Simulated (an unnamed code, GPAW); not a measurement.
# MoS2 (model structure) sheet: optical absorption, part 2 of 2

Aim: how much light one layer of MoS2 (model structure) absorbs, and at which energies. The cell was made here by substitution or stacking, whether or not such a phase is known. The cell is first relaxed with the unnamed code.

GPAW 26.7.0; DFT, LDA, plane-wave PAW (GPAW data sets), scalar-relativistic, RPA, optical limit.

So far: Set-up; Relaxation.

## 3. Ground state

The self-consistent density comes first; it also tells whether there is a gap, which decides the occupations and the need for a Drude term.

This step: DFT, LDA, plane-wave PAW (GPAW data sets), scalar-relativistic, ground state (GPAW 26.7.0).

The cell differs from the one that the last finished run ended in (c 29.917 → 19.119 Å).

Contents of gs.py:

```python
from ase import Atoms
from ase.dft.bandgap import bandgap
from gpaw import GPAW, PW, FermiDirac

atoms = Atoms(['Mo', 'S', 'S'],
              cell=[[3.119280259981, 0.000000002893, 0.000000000000],
                    [-1.559640132496, 2.701375945220, 0.000000000000],
                    [0.000000000000, 0.000000000000, 19.118923620000]],
              scaled_positions=[[0.666666666667, 0.333333333333, 0.500000000000],
                                [1.000000000000, 1.000000000000, 0.581240188100],
                                [1.000000000000, 1.000000000000, 0.418759811900]],
              pbc=[True, True, False])
atoms.calc = GPAW(mode=PW(500), xc='LDA', kpts={'size': (8, 8, 1), 'gamma': True},
                  occupations=FermiDirac(0.05), maxiter=150, txt='gs.txt')
print('energy (eV)', atoms.get_potential_energy())
print('Fermi level (eV)', atoms.calc.get_fermi_level())
print('valence electrons', atoms.calc.get_number_of_electrons())
print('gap (eV)', bandgap(atoms.calc, output=None)[0])
print('direct gap (eV)', bandgap(atoms.calc, direct=True, output=None)[0])
atoms.calc.write('gs.gpw')
```

Run with:

```sh
OMP_NUM_THREADS=1 python gs.py
```

Numbers of over 12 decimals in the logs are rounded to 6 here.

Log:

```text
__  _  _
 | _ |_)|_||  |
 |__||  | ||/\| - 26.7.0

Versions:
  Python: 3.12.14
  ASE:    3.29.0
  Numpy:  2.5.5
  Scipy:  1.18.1
  Libxc:  7.0.0

Input parameters:
  mode=PW(ecut=500.0),
  kpts=MonkhorstPack(size=(8, 8, 1), gamma=True),
  maxiter=150,
  occupations=Occupations(name='fermi-dirac', width=0.05, fixmagmom=False),
  xc=XC(name='LDA')

Diagonalizing LCAO Hamiltonian
Converting LCAO to pw mode

         S

       Mo
         S

Atoms  # Å, Bohr magnetons
|   | symbol |        x |        y |         z |    initial magnetic moments |
| 0 |     Mo | 1.559640 | 0.900459 |  9.559462 | ( 0.0000,  0.0000,  0.0000) |
| 1 |      S | 1.559640 | 2.701376 | 11.112687 | ( 0.0000,  0.0000,  0.0000) |
| 2 |      S | 1.559640 | 2.701376 |  8.006237 | ( 0.0000,  0.0000,  0.0000) |

Unit cell  # Å
| periodic |         x |        y |         z |   lengths |     angles |
|      yes |  3.119280 | 0.000000 |  0.000000 |  3.119280 |  90.000000 |
|      yes | -1.559640 | 2.701376 |  0.000000 |  3.119280 |  90.000000 |
|       no |  0.000000 | 0.000000 | 19.118924 | 19.118924 | 120.000000 |

Number of symmetries: 12
Symmetry operations  # r_c * U_cc + t_c -> r_c
|    | kind |            matrix            |
|  0 |  σ   |  1, 1, 0,  0,-1, 0,  0, 0, 1 |
|  1 |  C2  |  1, 1, 0,  0,-1, 0,  0, 0,-1 |
|  2 |  E   |  1, 0, 0,  0, 1, 0,  0, 0, 1 |
|  3 |  σ   |  1, 0, 0,  0, 1, 0,  0, 0,-1 |
|  4 |  C3  |  0, 1, 0, -1,-1, 0,  0, 0, 1 |
|  5 |  S3  |  0, 1, 0, -1,-1, 0,  0, 0,-1 |
|  6 |  σ   |  0,-1, 0, -1, 0, 0,  0, 0, 1 |
|  7 |  C2  |  0,-1, 0, -1, 0, 0,  0, 0,-1 |
|  8 |  σ   | -1, 0, 0,  1, 1, 0,  0, 0, 1 |
|  9 |  C2  | -1, 0, 0,  1, 1, 0,  0, 0,-1 |
| 10 |  C3  | -1,-1, 0,  1, 0, 0,  0, 0, 1 |
| 11 |  S3  | -1,-1, 0,  1, 0, 0,  0, 0,-1 |

BZ-sampling:
  Number of BZ points: 64
  Number of IBZ points: 10

  Monkhorst-Pack size: [8, 8, 1]
  Monkhorst-Pack shift: [0.0625, 0.0625, 0.0]

K-points  # in reciprocal-cell coordinates
|   |                                coordinates |     weight |
| 0 | (  0.00000000,   0.00000000,   0.00000000) | 0.01562500 |
| 1 | (  0.12500000,   0.00000000,   0.00000000) | 0.09375000 |
| 2 | (  0.25000000,  -0.12500000,   0.00000000) | 0.09375000 |
| 3 | (  0.25000000,   0.00000000,   0.00000000) | 0.09375000 |
| 4 | (  0.37500000,  -0.12500000,   0.00000000) | 0.18750000 |
| 5 | (  0.37500000,   0.00000000,   0.00000000) | 0.09375000 |
| 6 | (  0.37500000,   0.37500000,   0.00000000) | 0.09375000 |
| 7 | (  0.50000000,   0.25000000,   0.00000000) | 0.09375000 |
| 8 | (  0.50000000,   0.37500000,   0.00000000) | 0.18750000 |
| 9 | (  0.50000000,   0.50000000,   0.00000000) | 0.04687500 |

Plane wave coefficients: 4112
Cutoff: 500.0 eV

Spin-components: 1 (collinear spins)
Bands:           20
Projectors:      16
Spin-degeneracy: 2
Datatype:        complex128

Parallelization:
  kpt:    1
  domain: 1
  band:   1

Density:
  Valence electrons: 26.0
  Components: 1
  Grid points: [ 18  18 100]
  Charge: 0.0  # |e|

Potential:
  Grid points: [ 18  18 100]

species:
  Mo:
    name:    Molybdenum
    id:
    Z:       42.0
    valence: 14
    core:    28
    charge:  0.0  # [|e|]
    compensation charges:
      type: gauss
      rc: 0.38  # [Å]
      lmax: 2
    cutoffs:
      filter: 2.16  # [Å]
      core: 1.42  # [Å]
    projectors
    | kind |    occ | energy [eV] | rcut [Å] |
    |   4s |  2.000 |     -64.384 |    1.238 |
    |   5s |  1.000 |      -4.319 |    1.238 |
    |   4p |  6.000 |     -38.595 |    1.296 |
    |   5p |  0.000 |      -1.161 |    1.296 |
    |   4d |  5.000 |      -3.933 |    1.296 |
    |    d |        |      23.278 |    1.296 |

    Using partial waves for Mo as LCAO basis

  S:
    name:    Sulfur
    id:
    Z:       16.0
    valence: 6
    core:    10
    charge:  0.0  # [|e|]
    compensation charges:
      type: gauss
      rc: 0.24  # [Å]
      lmax: 2
    cutoffs:
      filter: 1.77  # [Å]
      core: 1.66  # [Å]
    projectors
    | kind |    occ | energy [eV] | rcut [Å] |
    |   3s |  2.000 |     -17.278 |    0.974 |
    |   3p |  4.000 |      -7.106 |    0.979 |
    |    s |        |       9.933 |    0.974 |
    |    p |        |      20.105 |    0.979 |
    |    d |        |       0.000 |    0.900 |

    Using partial waves for S as LCAO basis

Reference energy: -131668.980924  # eV

eigensolver:
  PPCG
  Converge bands: occupied
  niter=2

density mixing:
  MSR1-Mixer
  Pratt-step length: 0.05
  Maximum mixing coefficient: 0.75
  Old densities: 10
  SVD Regularization: 0.005
  Good broyden scale: 1.0
  Trust region scale: 1.0
  Backstep threshold: 4.0
  History deletion threshold: 6.0
  Fourier metric: weight=20.0, sigma=0.015

occupation numbers:
  Fermi-Dirac:
    width: 0.0500  # eV

poisson solver:
  ecut: 4000.0  # eV

xc functional:
  name: None

convergence criteria:
- Maximum [total energy] change in last 3 cyles: 0.0005 eV / valence electron
- Maximum integral of absolute [dens]ity change: 0.0001 electrons / valence electron
- Maximum integral of absolute [eigenst]ate change: 4e-08 eV^2 / valence electron
maximum number of iterations: 150

SCF iterations
|iter     |      energy | eigst |  dens |
|iter:   1||  -26.292558 | +0.39 |       |
|iter:   2||  -25.854033 | -1.11 | -1.00 |
|iter:   3||  -24.789009 | -0.95 | -1.06 |
|iter:   4||  -24.753400 | -1.93 | -1.54 |
|iter:   5||  -24.755398 | -2.60 | -1.84 |
|iter:   6||  -24.745286c| -2.97 | -2.04 |
|iter:   7||  -24.745322c| -4.52 | -3.00 |
|iter:   8||  -24.745321c| -5.62 | -3.45 |
|iter:   9||  -24.745322c| -6.69 | -4.33c|
|iter:  10||  -24.745322c| -7.50c| -4.96c|

Converged in 10 steps
Energy contributions relative to reference atoms: (reference = -131668.980924)

Energy contributions:
  Kinetic:           3.017235
  Coulomb:          -8.181395
  Zero:             -0.169755
  External:          0.000000
  Xc:              -19.411406
  Entropy:          -0.000000
  Spinorbit:         0.000000
  ----------------------------
  Free energy:     -24.745322
  Extrapolated:    -24.745322

dipole moment: (-7.045944, -19.008766, 0.000006)  # |e|*Ang

Fermi level: -0.770
Eigenvalues  # (at kpt = [0.000, 0.000, 0.000])
| band index |      eig [eV] | occ [0-2] |
|          0 |       -62.369 |     2.000 |
|        ... |               |           |
|          5 |       -14.589 |     2.000 |
|          6 |        -7.510 |     2.000 |
|          7 |        -4.325 |     2.000 |
|          8 |        -4.325 |     2.000 |
|          9 |        -3.600 |     2.000 |
|         10 |        -3.145 |     2.000 |
|         11 |        -3.145 |     2.000 |
|         12 |        -1.817 |     2.000 |
|         13 |         1.248 |     0.000 |
|         14 |         1.248 |     0.000 |
|         15 |         1.534 |     0.000 |
|         16 |         1.534 |     0.000 |
|         17 |         3.888 |     0.000 |
|         18 |         4.112 |     0.000 |
|         19 |         4.697 |     0.000 |

Gap: 2.140 eV
Transition (v -> c):
  (s=0, k=0, n=12, [0.00, 0.00, 0.00]) -> (s=0, k=6, n=13, [0.38, 0.38, 0.00])
Direct/indirect transitions are different
Direct gap: 2.165 eV
Transition at: (s=0, k=6, n=12, [0.38, 0.38, 0.00])
vacuum-level: 4.457  # V

--- standard output ---
energy (eV) -24.745322
Fermi level (eV) -0.770425
valence electrons 26.0
gap (eV) 2.140429
direct gap (eV) 2.164726
```

Numbers from this step:

| Item | Value |
| --- | --- |
| energy | -24.75 eV |
| Fermi energy | -0.7704 eV |
| gap on the k-mesh | 2.140 eV |
| direct gap on the mesh | 2.165 eV |
| electrons | 26 |

There is a gap, 2.14 eV on this mesh (points off the mesh can give less), so no carriers' term is needed.

## 4. Bands for the response

At the fixed density, many empty bands are solved on the mesh of the response, since the spectrum sums over them.

This step: DFT, LDA, plane-wave PAW (GPAW data sets), scalar-relativistic, bands at fixed density (GPAW 26.7.0).

Contents of nscf.py:

```python
from ase.dft.bandgap import bandgap
from gpaw import GPAW, FermiDirac

calc = GPAW('gs.gpw').fixed_density(kpts={'size': (24, 24, 1), 'gamma': True}, nbands=51, convergence={'bands': 45},
                                    occupations=FermiDirac(0.001), txt='nscf.txt')
print('gap (eV)', bandgap(calc, output=None)[0])
print('direct gap (eV)', bandgap(calc, direct=True, output=None)[0])
print('top band over the Fermi level (eV)', min(calc.get_eigenvalues(kpt=k)[44] for k in range(len(calc.get_ibz_k_points()))) - calc.get_fermi_level())
calc.write('full.gpw', mode='all')
```

Run with:

```sh
OMP_NUM_THREADS=1 python nscf.py
```

Log:

```text
Diagonalizing LCAO Hamiltonian
Converting LCAO to pw mode
convergence criteria:
- Maximum integral of absolute [eigenst]ate change: 4e-08 eV^2 / valence electron
maximum number of iterations: 150

SCF iterations
|iter     |      energy | eigst |  dens |
|iter:   1||             | +3.43 |       |
|iter:   2||             | +2.08 |       |
|iter:   3||             | +1.19 |       |
|iter:   4||             | +0.23 |       |
|iter:   5||             | -0.66 |       |
|iter:   6||             | -1.54 |       |
|iter:   7||             | -2.34 |       |
|iter:   8||             | -3.14 |       |
|iter:   9||             | -3.88 |       |
|iter:  10||             | -4.59 |       |
|iter:  11||             | -5.22 |       |
|iter:  12||             | -5.81 |       |
|iter:  13||             | -6.27 |       |
|iter:  14||             | -6.75 |       |
|iter:  15||             | -7.15 |       |
|iter:  16||             | -7.51c|       |
SCF steps: 16
  __  _  _
 | _ |_)|_||  |
 |__||  | ||/\| - 26.7.0

Versions:
  Python: 3.12.14
  ASE:    3.29.0
  Numpy:  2.5.5
  Scipy:  1.18.1
  Libxc:  7.0.0

Input parameters:
  mode=PW(ecut=500.0),
  convergence={'bands': 45},
  gpts=array([ 18,  18, 100]),
  kpts=MonkhorstPack(size=(24, 24, 1), gamma=True),
  maxiter=150,
  nbands=51,
  occupations=Occupations(name='fermi-dirac', width=0.001, fixmagmom=False),
  parallel={},
  xc=XC(name='LDA')

--- standard output ---
gap (eV) 1.849184
direct gap (eV) 1.849184
top band over the Fermi level (eV) 17.642809
```

This step gave:

- gap on the k-mesh: 1.849 eV
- direct gap on the mesh: 1.849 eV

## 5. Dielectric function, RPA

Local fields let the induced charge screen the field inside the cell, which as a rule lowers ε, most along directions where the density is uneven.

This step: DFT, LDA, plane-wave PAW (GPAW data sets), scalar-relativistic, RPA, optical limit (GPAW 26.7.0).

Contents of df.py:

```python
from gpaw.response.df import DielectricFunction

df = DielectricFunction('full.gpw', frequencies={'type': 'nonlinear', 'domega0': 0.03, 'omega2': 8},
                        ecut=30,
                        eta=0.15,
                        nbands=45,
                        truncation='2D',
                        txt='df.txt')
for direction in ['x', 'z']:
    df.get_polarizability(xc='RPA', direction=direction, filename=f'df_{direction}.csv')
```

Run with:

```sh
OMP_NUM_THREADS=1 python df.py
```

Log:

```text
Using integrator: PointIntegrator
NonLinearFrequencyDescriptor(from 0.000 to 86.247 eV, 527 points)
Nonperiodic BCs:  [False False  True]
Using integrator: PointIntegrator
NonLinearFrequencyDescriptor(from 0.000 to 86.247 eV, 527 points)
Nonperiodic BCs:  [False False  True]

Calculating chi0 body with:
    Ground state adapter containing:
    Number of spins: 1
    Number of kpoints: 576
    Number of irreducible kpoints: 61
    Number of completely occupied states: 13
    Number of partially occupied states: 13

    Linear response parametrization:
    q_c: [0.0, 0.0, 0.0]
    Number of frequency points: 527
    Planewave cutoff: 30.0
    Number of bands: 45
    Number of planewaves: 71
    Broadening (eta): 0.15

Integrating chi0 body.

Symmetries of q_c:
    Direct symmetries (Uq -> q): 12
    Indirect symmetries (TUq -> q): 12
In total 24 allowed symmetries.

61 groups of equivalent kpoints. 89.409722% reduction.

Integral kind: spectral function

Calculating chi0 optical extensions with:
    Ground state adapter containing:
    Number of spins: 1
    Number of kpoints: 576
    Number of irreducible kpoints: 61
    Number of completely occupied states: 13
    Number of partially occupied states: 13

    Linear response parametrization:
    Number of frequency points: 527
    Planewave cutoff: 30.0
    Number of bands: 45
    Number of planewaves: 71
    Broadening (eta): 0.15
Integrating chi0 head and wings.

Symmetries of q_c:
    Direct symmetries (Uq -> q): 12
    Indirect symmetries (TUq -> q): 12
In total 24 allowed symmetries.

61 groups of equivalent kpoints. 89.409722% reduction.

Integral kind: spectral function wings
```

This step gave:

```
static polarisability along x : 6.118 Å
strongest absorbance peak     : 2.936 eV
peak absorbance               : 17.77 %
```

Some rows of df_x.csv (energy; Re and Im without local fields; Re and Im with them):

```text
0.000000, 6.416043, -0.000000, 6.117639, -0.000000
0.460735, 6.531038, 0.077921, 6.225495, 0.073003
0.943989, 6.945956, 0.194484, 6.613350, 0.181179
1.451455, 7.962502, 0.491910, 7.554727, 0.451160
1.984998, 9.444824, 2.738209, 8.964739, 2.455842
2.546682, 11.798217, 6.026162, 11.214096, 5.115870
3.138794, 3.035152, 9.741005, 3.688412, 10.241193
3.763875, 0.970029, 7.846611, 0.605002, 8.021643
4.424758, 0.122612, 7.217373, -0.358554, 6.993572
5.124608, -0.951939, 5.322291, -1.183440, 4.809086
5.866977, -0.974543, 4.251010, -0.916097, 3.752874
6.655862, -1.876703, 3.275939, -1.729086, 3.258660
7.495775, -1.281745, 1.728704, -1.335827, 1.649253
8.391833, -0.840456, 1.256447, -0.947904, 1.226665
9.349861, -0.071195, 1.633922, -0.338257, 1.431763
10.376517, 0.291151, 2.568172, 0.083537, 1.916103
11.479449, -1.428216, 1.974060, -1.106904, 1.771585
12.667487, -1.362212, 1.386041, -1.144081, 1.197818
13.950874, -1.228848, 1.178946, -0.920110, 0.998371
15.341572, -1.179317, 0.841127, -0.889444, 0.749198
16.853625, -1.044403, 0.443387, -0.711455, 0.445269
```

The absorbance of the free sheet, E ∥ x has structure finer than the step of the table below, so its rows give means over 0.5 eV, whole bins alone (the curve runs from 0 to 17.6 eV). Peaks (eV: height): 2.94: 17.8, 4.38: 16.4, 10.88: 14.0.

Values under the direct gap are tails of Lorentzian lines. Absorbance of the free sheet, E ∥ x against photon energy; means over each step:

```tsv
photon energy (eV)	absorbance of the free sheet, E ∥ x (%)
0.5	0.0284
1.0	0.135
1.5	0.557
2.0	2.87
2.5	7.70
3.0	16.9
3.5	16.3
4.0	14.9
4.5	15.4
5.0	13.8
5.5	11.9
6.0	12.3
6.5	12.6
7.0	10.4
7.5	7.78
8.0	7.40
8.5	6.13
9.0	7.57
9.5	7.93
10.0	8.73
10.5	12.1
11.0	13.7
11.5	11.3
12.0	10.3
12.5	9.64
13.0	8.10
13.5	8.28
14.0	8.07
14.5	7.15
15.0	6.69
15.5	6.43
16.0	5.83
16.5	5.12
17.0	4.76
```

Values under the direct gap are tails of Lorentzian lines. The Im polarisability per area by photon energy; read off at these points:

```tsv
photon energy (eV)	E ∥ x (Å)	E ∥ z (Å)
0.00	0	0
0.50	0.0800	2.1e-4
1.00	0.199	4.3e-4
1.50	0.505	7.0e-4
2.00	2.49	0.00106
2.50	4.50	0.00180
2.90	11.8	0.00491
3.00	11.2	0.00627
3.50	8.94	0.0111
4.00	7.11	0.0118
4.38	7.09	0.0155
4.50	6.55	0.0195
5.00	4.91	0.0209
5.50	3.79	0.0190
6.00	3.70	0.0317
6.50	3.69	0.0345
7.00	2.61	0.0576
7.50	1.65	0.0528
8.00	1.54	0.0632
8.50	1.12	0.0737
9.00	1.47	0.0905
9.50	1.46	0.0765
10.00	1.45	0.0748
10.50	2.06	0.0802
10.88	2.37	0.0638
11.00	2.32	0.0676
11.50	1.75	0.0914
12.00	1.49	0.0983
12.50	1.34	0.103
13.00	1.07	0.116
13.50	1.08	0.110
14.00	1.000	0.115
14.50	0.828	0.123
15.00	0.743	0.154
15.50	0.692	0.166
16.00	0.596	0.189
16.50	0.508	0.190
17.00	0.471	0.220
17.50	0.483	0.217
```

Table of Re polarisability per area by photon energy:

```tsv
photon energy (eV)	E ∥ x (Å)	E ∥ z (Å)
0.0	6.12	0.375
0.5	6.25	0.375
1.0	6.68	0.376
1.5	7.70	0.378
2.0	8.94	0.381
2.5	10.8	0.385
3.0	5.01	0.391
3.5	2.05	0.393
4.0	-0.282	0.396
4.5	-0.797	0.404
5.0	-1.26	0.401
5.5	-1.29	0.409
6.0	-0.963	0.423
6.5	-1.43	0.421
7.0	-1.77	0.430
7.5	-1.33	0.425
8.0	-1.09	0.434
8.5	-0.753	0.430
9.0	-0.335	0.430
9.5	-0.317	0.415
10.0	-0.0696	0.422
10.5	0.0417	0.430
11.0	-0.737	0.452
11.5	-1.11	0.470
12.0	-0.906	0.457
12.5	-1.17	0.472
13.0	-1.03	0.476
13.5	-0.935	0.475
14.0	-0.928	0.502
14.5	-0.972	0.523
15.0	-0.880	0.536
15.5	-0.898	0.551
16.0	-0.833	0.543
16.5	-0.857	0.578
17.0	-0.688	0.579
17.5	-0.648	0.603
```

## 6. Results

```json
{
 "static polarisability along x": "6.12 Å",
 "strongest absorbance peak": "2.94 eV",
 "peak absorbance": "17.8 %"
}
```

**Reading.** At this level (LDA, RPA) the MoS2 sheet has a static in-plane polarisability of 6.12 Å and absorbs 4.4 % of green light at normal incidence. In the base run the highest peak of the absorbance is 17.8 % of normally incident light, at 2.94 eV (E ∥ x, up to 18 eV). On the mesh the gap is 1.85 eV and the least direct gap 1.85 eV. Excitons and phonon-assisted transitions are missing; LDA gaps are as a rule too small, which pulls the onset down and the polarisability up. The sum runs over mesh points, so small or evenly spaced maxima can still be ripples of the mesh. The curves end at 18 eV, about where the summed bands run out. GPAW gives the polarisability directly, with the Coulomb interaction cut off across the sheet. In this version of GPAW the matrix elements of the optical limit are incomplete, which can lower ε − 1 by up to a tenth where first-row anions or d states rule, and shift it by more in d metals. Besides steps told in other documents, this task had 1 step that the program refused or didn't finish; those not told in a step above aren't shown.

[Machine, clock and banner lines and Python warnings are left out of the logs.]

[Logs are printed without paths, hosts, clocks, repeated set-up lines and the standing remarks that a program may print on its own settings, such as how far it seeks lower states.]

[Hosts, paths, dates, database ids (printed as entryN), source tags and the programs' standing remarks are cut or masked in the printed files.]
